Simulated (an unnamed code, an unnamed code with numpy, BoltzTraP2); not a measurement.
# Mg2NCl: polar coupling, polarons and model mobilities

Estimate the carrier mobilities of Mg2NCl from masses, dielectric constants, phonons and deformation potentials. The cell was relaxed beforehand at this level; its volume lies 3.2 % under that of the starting entry.

Main program and level: unnamed code; DFT PBEsol, scalar-relativistic, plane waves, PAW.

### Step 1. The structure

The structure is trigonal, space group R-3m (No. 166). Conventional cell: a = 3.287 Å, b = 3.287 Å, c = 17.796 Å, α = 90.00°, β = 90.00°, γ = 120.00°. Nearest to Mg lie 3 N at 2.15 Å and 3 Cl at 2.73 Å and 3 Mg at 2.77 Å. Nearest to N lie 6 Mg at 2.15 Å. Nearest to Cl lie 6 Mg at 2.73 Å. Farther neighbours and most contacts between anions are not listed.

As a file:

```
Mg N Cl
1.0
     1.64350    0.94887    5.93193
    -1.64350    0.94887    5.93193
     0.00000   -1.89775    5.93193
Mg N Cl
2 1 1
Direct
  0.22320 0.22320 0.22320
  0.77680 0.77680 0.77680
  0.50000 0.50000 0.50000
  0.00000 0.00000 0.00000
```

### Step 2. Tight relaxation

The runs that follow take small differences, which need a base closer to rest than an ordinary relaxation gives.

Input file input.yaml:

```yaml
crystal:
  lattice:
    - [1.6434965372, 0.9488730035, 5.9319322633]
    - [-1.6434965372, 0.9488730035, 5.9319322633]
    - [0.0, -1.897746501, 5.9319321842]
  atoms:
    - { symbol: Mg, position: [0.2231994051, 0.2231994051, 0.2231994051] }
    - { symbol: Mg, position: [0.7768005949, 0.7768005949, 0.7768005949] }
    - { symbol: "N", position: [0.5, 0.5, 0.5] }
    - { symbol: Cl, position: [1.0, 0.0, 0.0] }
kpoints:
  mp_grid: { grid: [9, 9, 9] }
hamiltonian:
  xc: pbesol
scf:
  occupations: { method: fixed }
output:
  forces: true
  stress: true
  eigenvalues: true
relax:
  adjacent_minimum: "off"
  f_tol: 0.001
  max_steps: 60
  cell: { stress_tol: 0.01 }
```

Launch:

```sh
$ dft run input.yaml --threads 2 --pin off --max-ram 5120MiB --backend cpu --events-out ev --progress --plain --runs-dir out
```

Numbers of over 12 decimals in the logs are rounded to 6 here.

Log:

```text
[...]
cell:  # Å, volume = 55.5040 Å³
    - [1.643497, 0.948873, 5.931932]
    - [-1.643497, 0.948873, 5.931932]
    - [0.0, -1.897747, 5.931932]
  atoms:
    - { symbol: Mg, position: [0.223199, 0.223199, 0.2231994051] }
    - { symbol: Mg, position: [0.7768005949, 0.7768005949, 0.7768005949] }
    - { symbol: N, position: [0.500000, 0.500000, 0.5] }
    - { symbol: Cl, position: [1.0, 5.551115123125783e-17, -5.551115123125783e-17] }
[key lines of the parts left out:]
SCF converged after 6 iterations
Free energy (F): -5268.257271 eV
Fermi energy:    7.634448 eV
P = ⅓ Tr σ = -0.0022 GPa (-0.022 kbar)
```

It took 4.2 s on 2 threads of Arm Neoverse V2, shared host; peak memory 0.37 GiB; 8 s of CPU time.

Little changed from the start: no atom moved by 0.005 Å and no cell edge by 0.1 %.

This step gave:

| Quantity | Value |
| --- | --- |
| free energy | -5268.2573 eV |
| pressure | -0.002241 GPa |
| energy per atom | -1317.0643 eV |
| volume per atom | 13.88 Å³ |
| VBM k | 0, 0, 0 |
| CBM k | 0, 0, 0 |
| gap on the ground-state mesh | 2.359 eV |
| direct gap on the ground-state mesh | 2.359 eV |

### Step 3. Curvature at the band edges

The curvature is taken from levels at small steps around each extremum, in 13 directions and at two step lengths.

Input file input.yaml:

```yaml
crystal:
  lattice:
    - [1.6434965372, 0.9488730034, 5.9319322633]
    - [-1.6434965372, 0.9488730034, 5.9319322633]
    - [0.0, -1.8977465011, 5.9319321842]
  atoms:
    - { symbol: Mg, position: [0.2231994051, 0.2231994051, 0.2231994051] }
    - { symbol: Mg, position: [0.7768005949, 0.7768005949, 0.7768005949] }
    - { symbol: "N", position: [0.5, 0.5, 0.5] }
    - { symbol: Cl, position: [1.0, 0.0, 0.0] }
kpoints:
  mp_grid: { grid: [9, 9, 9] }
hamiltonian:
  xc: pbesol
scf:
  occupations: { method: gaussian, width: 0.01 }
  n_extra_bands: 10
output:
  eigenvalues: true
  eigenstates:
    kpoints:
      - [0.0, 0.0, 0.0]
      - [0.002092565, -0.002092565, 0.0]
      - [0.001208143, 0.001208143, -0.002416286]
      - [0.007552771, 0.007552771, 0.007552771]
      - [0.002333953, -0.000625381, -0.001708572]
      - [0.000625381, -0.002333953, 0.001708572]
      - [0.006820282, 0.003860949, 0.005340615]
      - [-0.003860949, -0.006820282, -0.005340615]
      [... 151 more points cut here ...]
checkpoint:
  read: start.run
  write: ck
  compress: false
  write_wavefunctions: false
  write_every: 100000
```

Log:

```text
Warning: checkpoint.read: basis.xc_grid differs: saved 2, current 1 (points along each axis for each point of the dense box; where the key is left out runs that use forces, runs that use the stress, dielectric runs by a finite field, finite-displacement phonons, runs of phonons.displacement_patterns under a GGA or a meta-GGA, phonons by method: dfpt, dielectric runs by the response, runs on support functions, runs on [...]
[...]
--- Band table (eV; the first three rows and the last of 85) ---
  k-point 0: bands = [... 12 lower, 5.2669, 6.6140, 7.6345, 7.6345, 9.9931, 12.9121, 16.2546, 16.4224, ... 6 higher]
  k-point 1: bands = [... 12 lower, 5.1534, 6.5883, 6.9063, 7.5263, 10.6680, 13.5302, 15.4145, 16.3934, ... 6 higher]
  k-point 2: bands = [... 12 lower, 4.8853, 5.5971, 6.5354, 7.2716, 11.7813, 13.7346, 14.8419, 15.1181, ... 6 higher]
  k-point 84: bands = [... 12 lower, 5.1601, 5.3220, 7.0397, 7.5079, 12.7370, 13.0070, 14.5461, 15.4751, ... 6 higher]
[key lines of the parts left out:]
SCF converged after 6 iterations
Free energy (F): -5268.257274 eV
Fermi energy:    8.813771 eV
```

Elapsed: 4.8 s, on 2 threads; peak memory 0.36 GiB.

This step gave:

```
gap                             : 2.359 eV
least direct gap at the extrema : 2.359 eV
```

Principal masses from central differences at 0.008 and 0.03 1/Å; none where several bands meet, where no mass tensor could be fitted or where the gap at the point is too small for a parabola. Band extrema:

| band | point | k1 | k2 | k3 | valleys in the zone | degeneracy | E - E_VBM (eV) | direct gap there (eV) | m1 (m_e) | m2 (m_e) | m3 (m_e) | DOS mass of one valley (m_e) | conductivity mass (m_e) | non-parabolicity (1/eV) |
| --- | --- | --- | --- | --- | --- | --- | --- | --- | --- | --- | --- | --- | --- | --- |
| conduction | Γ | 0 | 0 | 0 | 1 | 1 | 2.359 | 2.359 | 0.195 | 0.265 | 0.265 | 0.239 | 0.236 | - |
| conduction | F | 0 | -0.5 | -0.5 | 3 | 1 | 3.159 | 3.895 | 0.286 | 0.67 | 0.675 | 0.506 | 0.464 | - |
| valence | Γ | 0 | 0 | 0 | 1 | 2 | 0 | 2.359 | - | - | - | - | - | - |

The refined gap is 2.359 eV, within a few meV of the value on the ground-state mesh.

### Step 4. Deformation potentials

Levels of different cells share no zero. Differences between bands need none; single edges are taken against a deep semicore band.

This step: DFT PBEsol, scalar-relativistic, plane waves, PAW (unnamed code with numpy post-processing).

This step gave:

| Property | Result |
| --- | --- |
| modulus for uniform scaling (Voigt) | 87.1 GPa |
| conduction volume potential | -3.774 eV, from the deepest semicore band |
| valence volume potential | 1.497 eV, from the deepest semicore band |
| longitudinal constants | 214.1, 214.1, 160.5 GPa, along x, y and z of the run's Cartesian frame, ions relaxed |
| effective acoustic potentials | 5.78, 2.54 eV, electrons and holes, as the scattering model takes them: the volume part, with a shear part where a uniaxial potential or b and d were obtained; below cubic symmetry the r.m.s. over the strain directions that were run, each counted once |
| bulk modulus | 84.7 GPa |
| volume deformation potential of the gap | -5.271 eV, dE_gap/dlnV |
| pressure coefficient of the gap | 71.1 meV/GPa |

Central differences at +-0.005; hydro per unit volume strain; mean over a degenerate set; potential at the nuclei: smooth potential under a Gaussian of 0.2 Å, mean over atoms; neither reference gives absolute potentials. Deformation, by row:

| strain | band | point | kx (Å⁻¹) | ky (Å⁻¹) | kz (Å⁻¹) | dE/d(strain), from the electrostatic potential at the nuclei (eV) | the same from the deepest semicore band (eV) | lowest branch less the mean (eV) | highest branch less the mean (eV) |
| --- | --- | --- | --- | --- | --- | --- | --- | --- | --- |
| hydro | conduction | Γ | 0 | 0 | 0 | - | -3.774 | - | - |
| hydro | valence | Γ | 0 | 0 | 0 | - | 1.497 | 0 | 0 |
| xx | conduction | Γ | 0 | 0 | 0 | - | -1.662 | - | - |
| xx | valence | Γ | 0 | 0 | 0 | - | 1.181 | -2.554 | 2.554 |
| zz | conduction | Γ | 0 | 0 | 0 | - | -8 | - | - |
| zz | valence | Γ | 0 | 0 | 0 | - | 2.225 | 0 | 0 |

One per cent more volume, by uniform scaling, moves the gap of 2.36 eV by -53 meV.

### Step 5. Linear response at Γ

The response to fields and displacements at Γ gives ε∞, the Born charges and the optical modes.

This step: DFT PBEsol, scalar-relativistic, plane waves, PAW (unnamed code).

input.yaml, the sections that differ from step 3:

```yaml
scf:
  occupations: { method: fixed }
output:
  eigenvalues: true
phonons:
  method: dfpt
  dielectric: true
  rigid_motions: translations
# crystal, kpoints, hamiltonian: as in step 3
# checkpoint: removed
```

Log:

```text
[...]
Crystal: 4 atoms, lattice volume = 55.504 Å³
Basis set: ecut = 420 eV, 1099 PW (Γ), exchange–correlation on 90×90×90 points (8 copies of the dense FFT grid, shifted against one another)
Bands: 20, of which v1, the nominal top of the filled ones, is band 16 counted from 1 (15 counted from 0)
Symmetry: 12 space group operations
k-points: 205 of 729 (irreducible under 2 space group operations, time reversal used)
[...]
optical modes at Γ + LO–TO along q̂ = [1.0000, 0.0000, 0.0000]:
      ω (cm⁻¹)  modes    IR ((D/Å)²/amu)
[...]
optical modes at Γ + LO–TO along q̂ = [0.0000, 1.0000, 0.0000]:
      ω (cm⁻¹)  modes    IR ((D/Å)²/amu)
[...]
optical modes at Γ + LO–TO along q̂ = [0.0000, 0.0000, 1.0000]:
      ω (cm⁻¹)  modes    IR ((D/Å)²/amu)
[...]
273.82      2             0.0000
        448.63      1             0.0000
        460.85      2            38.2047
        571.61      1            16.1112
[key lines of the parts left out:]
SCF converged after 8 iterations
Free energy (F): -5268.257271 eV
Fermi energy:    7.634449 eV
```

Run time: 3.1 min. Hardware: 2 threads; peak memory 1.2 GiB.

This step gave:

* point group: -3m

ε∞:

```
4.47 0.00 0.00
0.00 4.47 0.00
0.00 0.00 4.95
```

ε₀ (ions relaxed, fixed cell):

```
15.64  0.00  0.00
 0.00 15.64  0.00
 0.00  0.00 16.58
```

Born charge (rows field, columns displacement) (e), principal values of the symmetric part by kind of site:

| atom | atoms with these values | low | middle | high | mean |
| --- | --- | --- | --- | --- | --- |
| Mg1 | 2 | 1.98 | 1.98 | 2.11 | 2.02 |
| N3 | 1 | -2.74 | -2.74 | -2.21 | -2.57 |
| Cl4 | 1 | -2.00 | -1.22 | -1.22 | -1.48 |

In full for Cl4:

```
-1.22  0.00  0.00
 0.00 -1.22  0.00
 0.00  0.00 -2.00
```

Transverse modes. Infrared lines, with heights relative to the strongest:

| position (cm⁻¹) | label | IR intensity ((D/A)^2/amu), degenerate modes summed, relative |
| --- | --- | --- |
| 92 | Eu | 9.0 |
| 180 | A2u | 21 |
| 274 | Eg | 0.0 |
| 449 | A1g | 0.0 |
| 461 | Eu | 100 |
| 468 | A2u | 29 |

No LO-TO term; unit eigenvectors of the mass-weighted matrix. Modes at Γ, with each element's share of the kinetic energy:

| mode | frequency (cm⁻¹) | symmetry | Mg % | N % | Cl % |
| --- | --- | --- | --- | --- | --- |
| 1 | 0.0 | - | 50 | 14 | 36 |
| 2 | 0.0 | - | 50 | 14 | 36 |
| 3 | 0.0 | - | 50 | 14 | 36 |
| 4 | 92.4 | Eu | 29 | 7 | 64 |
| 5 | 92.4 | Eu | 29 | 7 | 64 |
| 6 | 179.9 | A2u | 39 | 1 | 60 |
| 7 | 273.8 | Eg | 100 | 0 | 0 |
| 8 | 273.8 | Eg | 100 | 0 | 0 |
| 9 | 448.6 | A1g | 100 | 0 | 0 |
| 10 | 460.9 | Eu | 21 | 79 | 0 |
| 11 | 460.9 | Eu | 21 | 79 | 0 |
| 12 | 467.7 | A2u | 11 | 85 | 3 |

Displacements in mode 5 (92.4 cm⁻¹), the largest set to 1:
```
Mg1 -0.58  0.00  0.00
Mg2 -0.58  0.00  0.00
N3  -0.53  0.00  0.00
Cl4  1.00  0.00  0.00
```

Displacements in mode 11 (460.9 cm⁻¹), the largest set to 1:
```
Mg1 -0.28  0.00  0.00
Mg2 -0.28  0.00  0.00
N3   1.00  0.00  0.00
Cl4 -0.01  0.00  0.00
```

The ions raise the dielectric constant from 4.63 to 16.0, as means over the axes. At Γ itself the modes leave out the LO-TO term; with it the longitudinal polar modes lie above their transverse partners.

### Step 6. Models fed with these numbers

The masses and dielectric data now enter closed formulas: Feynman's polaron for polar coupling, and, with the potentials and the stiffness, relaxation times for acoustic, polar and impurity scattering.

This step: DFT PBEsol, scalar-relativistic, plane waves, PAW (unnamed code with numpy post-processing).

Numbers from this step:

```yaml
electron_hydrogenic_level: 12.6 meV, effective-mass donor or acceptor, conductivity mass and static constant
electron_bohr_radius: 35.7 Å
```

Parabolic valleys; elastic rates added, polar scattering with in-scattering (Rode's ladder). Electrons at 300 K, model:

| n = N_ionised (cm^-3) | mobility (cm²/Vs) | \|S\| (uV/K) | conductivity (S/cm) | power factor (uW/cm K²) |
| --- | --- | --- | --- | --- |
| 1.00e15 | 319 | 851 | 0.0511 | 0.037 |
| 1.00e16 | 316 | 653 | 0.506 | 0.216 |
| 1.00e17 | 297 | 457 | 4.76 | 0.996 |
| 1.00e18 | 237 | 267 | 37.9 | 2.7 |
| 1.00e19 | 152 | 110 | 244 | 2.96 |
| 1.00e20 | 183 | 31 | 2940 | 2.77 |

Isotropic Froehlich model, one effective LO mode; binding, v, w, mass and radius near 0 K, while the mobility takes v and w at 300 K. Polarons, by row:

| carrier | Froehlich alpha | alpha hw (meV) | Feynman binding energy (meV) | v | w | model mass v²/w² (band masses) | radius (Å) | Hellwarth mobility at 300 K (cm²/Vs) |
| --- | --- | --- | --- | --- | --- | --- | --- | --- |
| electron | 1.12 | 67.9 | 69.2 | 3.07 | 2.8 | 1.21 | 38.8 | 135 |
| hole | 4.05 | 245 | 262 | 3.65 | 2.3 | 2.53 | 5.25 | 2.22 |

300 K, model. Table of mobility, electron, mobility by carriers:

| carriers (cm^-3) | mobility, electron, mobility (cm²/Vs) |
| --- | --- |
| 1.0e15 | 319 |
| 1.0e16 | 316 |
| 1.0e17 | 297 |
| 1.0e18 | 237 |
| 1.0e19 | 152 |
| 1.0e20 | 183 |

Models at n = N_ionised = 1e16 cm^-3; no intervalley or optical deformation scattering. Electron mobility against temperature; values in cm²/Vs:

| temperature (K) | Hellwarth polaron | acoustic | polar optical | impurity | total |
| --- | --- | --- | --- | --- | --- |
| 100 | 6160 | 67400 | 46800 | 32700 | 12000 |
| 150 | 847 | 36800 | 4420 | 52100 | 3340 |
| 200 | 331 | 23900 | 1270 | 73200 | 1140 |
| 300 | 135 | 13000 | 329 | 1.2e5 | 316 |
| 400 | 87.4 | 8450 | 162 | 1.7e5 | 158 |
| 500 | 67.5 | 6050 | 106 | 2.3e5 | 104 |
| 700 | 49.7 | 3650 | 66.9 | 3.5e5 | 65.6 |

Models at n = N_ionised = 1e16 cm^-3; no intervalley or optical deformation scattering. Hole mobility, Hellwarth polaron against temperature:

| temperature (K) | hole mobility, Hellwarth polaron (cm²/Vs) |
| --- | --- |
| 100 | 104 |
| 150 | 14.2 |
| 200 | 5.47 |
| 300 | 2.22 |
| 400 | 1.48 |
| 500 | 1.19 |
| 700 | 0.951 |

Formulas: α = (e²/4πε₀ħ)(1/ε∞ − 1/ε₀)√(m/2ħω) with the density-of-states mass of one valley; Feynman's variational v and w at temperature (Ōsaka), with Hellwarth's mobility on the conductivity mass; acoustic rate ∝ D² kT g(E)/C; Brooks–Herring impurities; elastic rates added at each energy, and the polar term solved with its in-scattering on Rode's ladder of energies E ± ħω; hydrogenic level 13.6 eV · m/ε₀² on the conductivity mass. The relaxation-time rows were computed again from the same inputs, since a first pass had left out the in-scattering and read low.

The models took:

| Property | Result |
| --- | --- |
| masses from | DFT PBEsol, scalar-relativistic, plane waves, PAW  |
| coupling from | DFT PBEsol, scalar-relativistic, plane waves, PAW  |
| ε∞ | 4.631  |
| ε static | 15.95  |
| LO energy | 60.37 meV, effective (Hellwarth-Biaggio B) |
| longitudinal modulus | 196.2 GPa |
| potential reference | deepest semicore band  |
| electron DOS mass | 0.239 m_e, one valley and band |
| electron conductivity mass | 0.236 m_e |
| electron valleys or bands | 1  |
| electron deformation potential | 5.78 eV (0.5 at least) |
| hole DOS mass | 3.11 m_e, one valley and band |
| hole conductivity mass | 1.82 m_e |
| hole valleys or bands | 2  |

### Step 7. What came out

- electron polaron: α = 1.12, binding 69.2 meV, Hellwarth mobility (polar modes) 135 cm²/Vs at 300 K
- hole polaron: α = 4.05, binding 262 meV, Hellwarth mobility (polar modes) 2.22 cm²/Vs at 300 K
- electron mobility, model, 300 K, 1e17 cm⁻³: 297 cm²/Vs
- electron hydrogenic level: 12.6 meV, effective-mass donor or acceptor, conductivity mass and static constant
- electron bohr radius: 35.7 Å

In words: The relaxation-time mobilities include in-scattering, computed again from the inputs after a first pass without it. Both carriers couple with intermediate strength, and form large polarons of raised mass. No relaxation-time mobility is given for the hole: its polar coupling is too strong for a scattering picture. The continuum model cannot tell whether a carrier traps itself on a few atoms, as holes do in many halides and oxides. Two models stand side by side: the polaron model dresses the carrier and counts polar modes alone, while the relaxation-time model keeps the bare mass and adds acoustic and impurity scattering, so their mobilities need not agree. Hellwarth's formula also reads low where kT is well under the phonon energy, by about 3kT/2ħω. For electrons at 300 K and 1e16 cm⁻³ the polar optical scattering limits the model's mobility. The pressure coefficient in the table follows from the strain along each axis, since pressure strains this cell unevenly. These are closed-form models on parabolic, isotropic bands, good for trends. They leave out intervalley, optical deformation and piezoelectric scattering, so where polar coupling is weak the mobilities can be several times too high, for holes up to ten times. Semilocal functionals usually give gaps that are too small, and light masses that are too light along with them. Heavy hole masses rest on level differences of a few meV, which the changing plane-wave count disturbs at this cutoff; they can be off by a quarter. Below cubic symmetry pressure strains the axes unequally, so the pressure coefficient is built from the potentials along the axes and differs from −a/B.

[Launcher and loader lines and one remark on files are left out of these logs.]

[Logs are printed without paths, hosts, clocks, repeated set-up lines and the standing remarks that a program may print on its own settings, such as how far it seeks lower states.]

[Hosts, paths, dates, database ids (printed as entryN), source tags and the programs' standing remarks are cut or masked in the printed files.]
